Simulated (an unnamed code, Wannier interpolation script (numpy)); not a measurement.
# LiPd: cost and accuracy of the Hall conductivities

Cheaper and tighter settings are run for LiPd. Which results move, and what do they cost?

Program: the unnamed code. Level of theory: LDA, plane waves, spinors with spin–orbit coupling; Wannier interpolation. Results are calculated unless marked as measured.

This is a report of a sequence of runs, with most program output left out.

## 1. The structure

Symmetry: Pm-3m, No. 221, cubic system. The conventional cell has a = 2.977 Å, b = 2.977 Å, c = 2.977 Å, α = 90.00°, β = 90.00°, γ = 90.00°. Li has 8 Pd at 2.58 Å nearest. Nearest to Pd lie 8 Li at 2.58 Å. Farther neighbours are not listed.

Structure file:

```cif
data_structure
_symmetry_space_group_name_H-M 'Pm-3m'
_symmetry_Int_Tables_number 221
_cell_length_a 2.9770
_cell_length_b 2.9770
_cell_length_c 2.9770
_cell_angle_alpha 90.000
_cell_angle_beta 90.000
_cell_angle_gamma 90.000
_cell_volume 26.38
loop_
_atom_site_label
_atom_site_type_symbol
_atom_site_symmetry_multiplicity
_atom_site_Wyckoff_symbol
_atom_site_fract_x
_atom_site_fract_y
_atom_site_fract_z
_atom_site_occupancy
Li1 Li 1 a 0.00000 0.00000 0.00000 1
Pd1 Pd 1 b 0.50000 0.50000 0.50000 1
```

The cell is taken from the Crystallography Open Database. 

## 2. The state with spin–orbit coupling, the unnamed code

Without spin–orbit coupling the spin Hall conductivity of a non-magnetic crystal vanishes, so the run uses two-component states. It also sets the energy scale for the windows of the Wannier step. A path through the zone is solved too, as a test for the model.

The input, input.yaml:

```yaml
crystal:
  lattice:
    - [2.977, 0.0, 0.0]
    - [0.0, 2.977, 0.0]
    - [0.0, 0.0, 2.977]
  atoms:
    - { symbol: Li, position: [0.0, 0.0, 0.0] }
    - { symbol: Pd, position: [0.5, 0.5, 0.5] }
kpoints:
  mp_grid: { grid: [6, 6, 6] }
  band_path:
    path:
      - [0.0, 0.0, 0.0]
      - [0.0, 0.5, 0.0]
      - [0.5, 0.5, 0.0]
      - [0.0, 0.0, 0.0]
      - [0.5, 0.5, 0.5]
      - [0.0, 0.5, 0.0]
    npoints: 15
scf:
  occupations: { method: fermi_dirac, width: 0.05 }
  n_extra_bands: 17
  max_iter: 120
hamiltonian:
  xc: lda
magnetization:
  noncollinear: true
  spin_orbit: true
output:
  write_bands: true
  eigenvalues: true
checkpoint:
  write: ck
```

Started as:

```sh
> dft run input.yaml --threads 4 --pin off --max-ram 9216MiB --backend cpu --events-out ev --progress --plain --runs-dir out
```

It took 5.4 s on 4 threads of Intel Xeon Platinum 8488C (Sapphire Rapids), shared host; peak memory 0.44 GiB; 7.8 s of CPU time.

Numbers from this step:

```yaml
fermi_energy: 11.50 eV
```

The run, held to time reversal, converged; its Fermi energy lies at 11.50 eV on this program's zero.

## 3. Overlaps and projections

The dense sums are done on a tight-binding model made from this coarse mesh. The frozen window covers the Fermi energy, where the model has to be best; the outer window reaches high to give the trial orbitals states to project on.

Trial orbitals: Li 2s, Li 2p, Pd 5s, Pd 5p and Pd 4d (26 spinor functions). The windows are counted from the Fermi energy of the run before: outer to 44.6 eV above it, frozen to 2.0 eV.

input.yaml, the sections that differ from step 2:

```yaml
kpoints:
  mp_grid: { grid: [6, 6, 6] }
checkpoint:
  read: ck
output:
  wannier:
    kmesh: [4, 4, 4]
    projections:
      - { species: Li, l: s, shell: 2 }
      - { species: Li, l: p, shell: 2 }
      - { species: Pd, l: s, shell: 5 }
      - { species: Pd, l: p, shell: 5 }
      - { species: Pd, l: d, shell: 4 }
    seedname: w
    disentanglement: { window: [6.12, 56.06], frozen_window: [6.12, 13.5] }
# crystal, scf, hamiltonian, magnetization: as in step 2
```

It took 4.5 s on 4 threads; peak memory 0.55 GiB.

The run warns that some states missed the solver's threshold; the test on the path below shows whether that reached the model.

The run wrote the overlaps, projections and energies for the next step.

## 4. Sums over the zone

Now the model is summed over the zone. Several meshes show the convergence; the finer ones use the symmetry of the state to skip equivalent points.

A script picks the subspace from the projections, lowers the spread by a short descent, and takes spin and orbital operators from the orthonormalised projections. Pairs of states closer than 0.02 eV are damped in the spin and orbital sums (the key broadening serves the optics alone). Meshes are rounded to multiples of the Wannier mesh, and the results are averaged over the point group, which imposes its zeros and equalities. The tops of the windows are set anew from the energies on the Wannier mesh. 

The input, berry.in:

```
seed = w
model = projections
fermi_energy = 11.49520
temperature = 300
threads = 4
electrons = 11
meshes = 32 32 32  72 72 72  104 104 104
reduce_mesh = true
outer_window = 6.12 55.23
frozen_window = 6.12 13.50
subspace_iterations = 15
spread_steps = 150
start = atomic
broadening = 0.05
bands_file = bands.tsv
path = 0 0 0  0 0.5 0  0.5 0.5 0  0 0 0  0.5 0.5 0.5  0 0.5 0
check_window = 1.5
```

Started as:

```sh
> python berry.py berry.in
```

Run time: 33 s. Hardware: 4 threads; peak memory 0.21 GiB.

Counting electrons on the dense mesh moves the Fermi energy by -40 meV from the typed one; the mesh and smearing of the self-consistent run and the miss of the model all enter. All sums of the script use the moved value.

The model follows the run's bands within 1.5 eV of the Fermi energy to 39 meV r.m.s. and 183 meV at worst, inside the 50 and 400 meV that were set as limits.

On the meshes from coarse to fine the spin Hall component z:xy at 300 K reads 123, 121 and 121 (hbar/e) S/cm. The last step changes it by under 1 %, so at the Fermi energy the sum has settled for this model.

T = 300 K, mesh [104, 104, 104]. The spin Hall conductivity, z:xy = x:yz = y:zx by shift of the Fermi energy, zero at the neutral filling:

```csv
shift of the Fermi energy (eV),"spin Hall conductivity, z:xy = x:yz = y:zx ((hbar/e) S/cm)"
-1.50,514
-1.40,892
-1.35,1010
-1.25,901
-1.20,742
-1.10,393
-1.00,317
-0.95,316
-0.85,337
-0.75,333
-0.70,303
-0.60,208
-0.55,166
-0.45,133
-0.35,120
-0.30,116
-0.20,112
-0.10,113
-0.05,116
0.00,121
0.05,126
0.10,128
0.20,123
0.30,118
0.35,116
0.45,111
0.55,107
0.60,105
0.70,101
0.75,99.2
0.85,95.4
0.95,90.9
1.00,88.2
1.10,81.1
1.20,68.5
1.25,57.4
1.35,13.3
1.40,-13
1.50,-41.7
```

## 5. Self-consistent run, the unnamed code

The chain is run anew with the self-consistent mesh, the Wannier mesh and the top of the frozen window raised together, so their effects aren't told apart.

input.yaml, the sections that differ from step 3:

```yaml
kpoints:
  mp_grid: { grid: [7, 7, 7] }
  band_path:
    path:
      - [0.0, 0.0, 0.0]
      - [0.0, 0.5, 0.0]
      - [0.5, 0.5, 0.0]
      - [0.0, 0.0, 0.0]
      - [0.5, 0.5, 0.5]
      - [0.0, 0.5, 0.0]
    npoints: 15
output:
  write_bands: true
  eigenvalues: true
checkpoint:
  write: ck
# crystal, scf, hamiltonian, magnetization: as in step 3
```

Started as:

```sh
> dft run input.yaml --threads 4 --pin off --max-ram 9216MiB --backend cpu --events-out ev --progress --plain --runs-dir out
```

Elapsed: 2 s, on 4 threads; peak memory 0.44 GiB; 6.6 s of CPU time.

This step gave:

```
Fermi energy : 11.60 eV
```

The run, held to time reversal, converged; its Fermi energy lies at 11.60 eV on this program's zero.

Against the run before, the free energy moves by 45 meV an atom.

## 6. Wannier functions

The Wannier step is made anew for this run.

Trial orbitals: Li 2s, Li 2p, Pd 5s, Pd 5p and Pd 4d (26 spinor functions). The windows are counted from the Fermi energy of the run before: outer to 44.6 eV above it, frozen to 3.0 eV.

input.yaml, the sections that differ from step 5:

```yaml
kpoints:
  mp_grid: { grid: [7, 7, 7] }
checkpoint:
  read: ck
output:
  wannier:
    kmesh: [5, 5, 5]
    projections:
      - { species: Li, l: s, shell: 2 }
      - { species: Li, l: p, shell: 2 }
      - { species: Pd, l: s, shell: 5 }
      - { species: Pd, l: p, shell: 5 }
      - { species: Pd, l: d, shell: 4 }
    seedname: w
    disentanglement: { window: [6.12, 56.16], frozen_window: [6.12, 14.6] }
# crystal, scf, hamiltonian, magnetization: as in step 5
```

Wall time 6.1 s (4 threads); peak memory 0.7 GiB; 15 s of CPU time.

The run warns that some states missed the solver's threshold; the test on the path below shows whether that reached the model.

The run wrote the overlaps, projections and energies for the next step.

## 7. Sums over the zone

The script again builds its own model from the overlaps and sums it.

The input, berry.in:

```
seed = w
model = projections
fermi_energy = 11.60354
temperature = 300
threads = 4
electrons = 11
meshes = 35 35 35  70 70 70  105 105 105
reduce_mesh = true
outer_window = 6.12 56.12
frozen_window = 6.12 14.60
subspace_iterations = 15
spread_steps = 150
start = atomic
broadening = 0.1
bands_file = bands.tsv
path = 0 0 0  0 0.5 0  0.5 0.5 0  0 0 0  0.5 0.5 0.5  0 0.5 0
check_window = 1.5
```

Started as:

```sh
> python berry.py berry.in
```

It took 44 s on 4 threads; peak memory 0.37 GiB.

Counting electrons on the dense mesh moves the Fermi energy by -70 meV from the typed one; the mesh and smearing of the self-consistent run and the miss of the model all enter. All sums of the script use the moved value.

The model follows the run's bands within 1.5 eV of the Fermi energy to 30 meV r.m.s. and 106 meV at worst, inside the 50 and 400 meV that were set as limits.

On the meshes from coarse to fine the spin Hall component z:xy at 300 K reads 129, 129 and 129 (hbar/e) S/cm. The last step changes it by under 1 %, so at the Fermi energy the sum has settled for this model.

## 8. SCF on spinors, the unnamed code

input.yaml, the sections that differ from step 6:

```yaml
kpoints:
  mp_grid: { grid: [9, 9, 9] }
  band_path:
    path:
      - [0.0, 0.0, 0.0]
      - [0.0, 0.5, 0.0]
      - [0.5, 0.5, 0.0]
      - [0.0, 0.0, 0.0]
      - [0.5, 0.5, 0.5]
      - [0.0, 0.5, 0.0]
    npoints: 15
output:
  write_bands: true
  eigenvalues: true
checkpoint:
  write: ck
# crystal, scf, hamiltonian, magnetization: as in step 6
```

Started as:

```sh
> dft run input.yaml --threads 4 --pin off --max-ram 9216MiB --backend cpu --events-out ev --progress --plain --runs-dir out
```

The job ended after 2.3 s (4 threads; peak memory 0.48 GiB; 7.8 s of CPU time).

Read from the output:

```
Fermi energy : 11.61 eV
```

The run, held to time reversal, converged; its Fermi energy lies at 11.61 eV on this program's zero.

Against the run before, the free energy moves by -14 meV an atom.

## 9. The Wannier set

Trial orbitals: Li 2s, Li 2p, Pd 5s, Pd 5p and Pd 4d (26 spinor functions). The windows are counted from the Fermi energy of the run before: outer to 44.6 eV above it, frozen to 4.0 eV.

input.yaml, the sections that differ from step 8:

```yaml
kpoints:
  mp_grid: { grid: [9, 9, 9] }
checkpoint:
  read: ck
output:
  wannier:
    kmesh: [6, 6, 6]
    projections:
      - { species: Li, l: s, shell: 2 }
      - { species: Li, l: p, shell: 2 }
      - { species: Pd, l: s, shell: 5 }
      - { species: Pd, l: p, shell: 5 }
      - { species: Pd, l: d, shell: 4 }
    seedname: w
    disentanglement:
      window: [6.13, 56.17]
      frozen_window: [6.13, 15.61]
      conv_tol: 1.0e-07
      mix: 0.5
    minimise: true
    conv_tol: 1.0e-05
    max_iter: 1500
    write_tb: true
# crystal, scf, hamiltonian, magnetization: as in step 8
```

The job ended after 18 s (4 threads; peak memory 0.95 GiB; 50 s of CPU time).

Read from the output:

```
gauge-invariant spread                         : 18.49 Å²
total spread                                   : 23.55 Å²
line searches of the spread                    : 45
subspace iterations                            : 153
mean miss of frozen states between mesh points : 0.006693 eV
```

The run warns that some states missed the solver's threshold; the test on the path below shows whether that reached the model.

## 10. Sums over the zone

The input, berry.in:

```
seed = w
model = projections
fermi_energy = 11.61207
temperature = 300
threads = 4
electrons = 11
meshes = 30 30 30  72 72 72  108 108 108
reduce_mesh = true
outer_window = 6.13 54.15
frozen_window = 6.13 15.61
subspace_iterations = 15
spread_steps = 150
start = atomic
l_leaves_out = 2 4  # p shells of the metals
broadening = 0.1
bands_file = bands.tsv
path = 0 0 0  0 0.5 0  0.5 0.5 0  0 0 0  0.5 0.5 0.5  0 0.5 0
check_window = 1.5
```

Started as:

```sh
> python berry.py berry.in
```

It took 47 s on 4 threads; peak memory 0.56 GiB; 2.6 min of CPU time.

Counting electrons on the dense mesh moves the Fermi energy by -62 meV from the typed one; the mesh and smearing of the self-consistent run and the miss of the model all enter. All sums of the script use the moved value.

The model follows the run's bands within 1.5 eV of the Fermi energy to 2.8 meV r.m.s. and 13 meV at worst, inside the 50 and 400 meV that were set as limits.

On the meshes from coarse to fine the spin Hall component z:xy at 300 K reads 127, 126 and 126 (hbar/e) S/cm. The last step changes it by under 1 %, so at the Fermi energy the sum has settled for this model.

## 11. The runs together

```csv
run,spin Hall conductivity ((hbar/e) S/cm),"miss along the path near the Fermi energy, r.m.s. (eV)",core-minutes
"420 eV, SCF 6×6×6, Wannier 4×4×4",121,0.0387,2.8
"420 eV, SCF 7×7×7, Wannier 5×5×5",129,0.0303,3.5
"420 eV, SCF 9×9×9, Wannier 6×6×6",126,0.00280,4.5
```

The runs together, line z:xy. The spin Hall conductivity, z:xy by shift of the Fermi energy, zero at the neutral filling; values in (hbar/e) S/cm:

```csv
shift of the Fermi energy (eV),"420 eV, SCF 6×6×6, Wannier 4×4×4","420 eV, SCF 7×7×7, Wannier 5×5×5","420 eV, SCF 9×9×9, Wannier 6×6×6"
-1.50,514,675,718
-1.40,892,1035,1063
-1.35,1010,1090,1091
-1.25,901,895,876
-1.20,742,716,693
-1.10,393,416,416
-1.00,317,342,346
-0.95,316,333,336
-0.85,337,342,338
-0.75,333,303,287
-0.70,303,265,248
-0.60,208,177,167
-0.55,166,153,148
-0.45,133,131,129
-0.35,120,120,118
-0.30,116,116,115
-0.20,112,114,112
-0.10,113,117,116
-0.05,116,123,121
0.00,121,129,126
0.05,126,131,130
0.10,128,129,128
0.20,123,123,123
0.30,118,117,117
0.35,116,114,114
0.45,111,110,110
0.55,107,105,105
0.60,105,103,103
0.70,101,99.7,98.2
0.75,99.2,97.8,96
0.85,95.4,94.2,90.9
0.95,90.9,90.2,84.6
1.00,88.2,87.8,80.6
1.10,81.1,81.1,68.4
1.20,68.5,67.5,41.2
1.25,57.4,54.3,13.9
1.35,13.3,16.3,-43.8
1.40,-13,8.8,-61.5
1.50,-41.7,54.5,-51
```

## 12. Results

- spin Hall conductivity z:xy, 420 eV, SCF 6×6×6, Wannier 4×4×4: 121 (hbar/e) S/cm
- spin Hall conductivity z:xy, 420 eV, SCF 7×7×7, Wannier 5×5×5: 129 (hbar/e) S/cm
- spin Hall conductivity z:xy, 420 eV, SCF 9×9×9, Wannier 6×6×6: 126 (hbar/e) S/cm

From the first to the last of the runs compared the spin Hall conductivity goes from 121 to 126 (hbar/e) S/cm, at 1.6 times the cost; the last two runs agree within 3 %. The key l_leaves_out is set in some of the runs alone, so the orbital Hall values in their logs rest on different operators. Some of the Wannier steps also ran the program's own minimisation, which adds to their cost and isn't used in the sums. Only the intrinsic part is computed; wherever there are carriers, scattering adds side-jump and skew parts of either sign.

[Logs and program files are shortened in this print: banners, set-up blocks, solver, clock and traceback lines can be left out without a mark of their own.]

[Logs are printed without paths, hosts, clocks, repeated set-up lines and the standing remarks that a program may print on its own settings, such as how far it seeks lower states.]

[Hosts, paths, dates, database ids (printed as entryN), source tags and the programs' standing remarks are cut or masked in the printed files.]

[Where a cell is said to come from a database of computed structures, the database is the Materials Project.]

[Lattice constants of own cells that a recipe calls measured were typed without a cited source.]
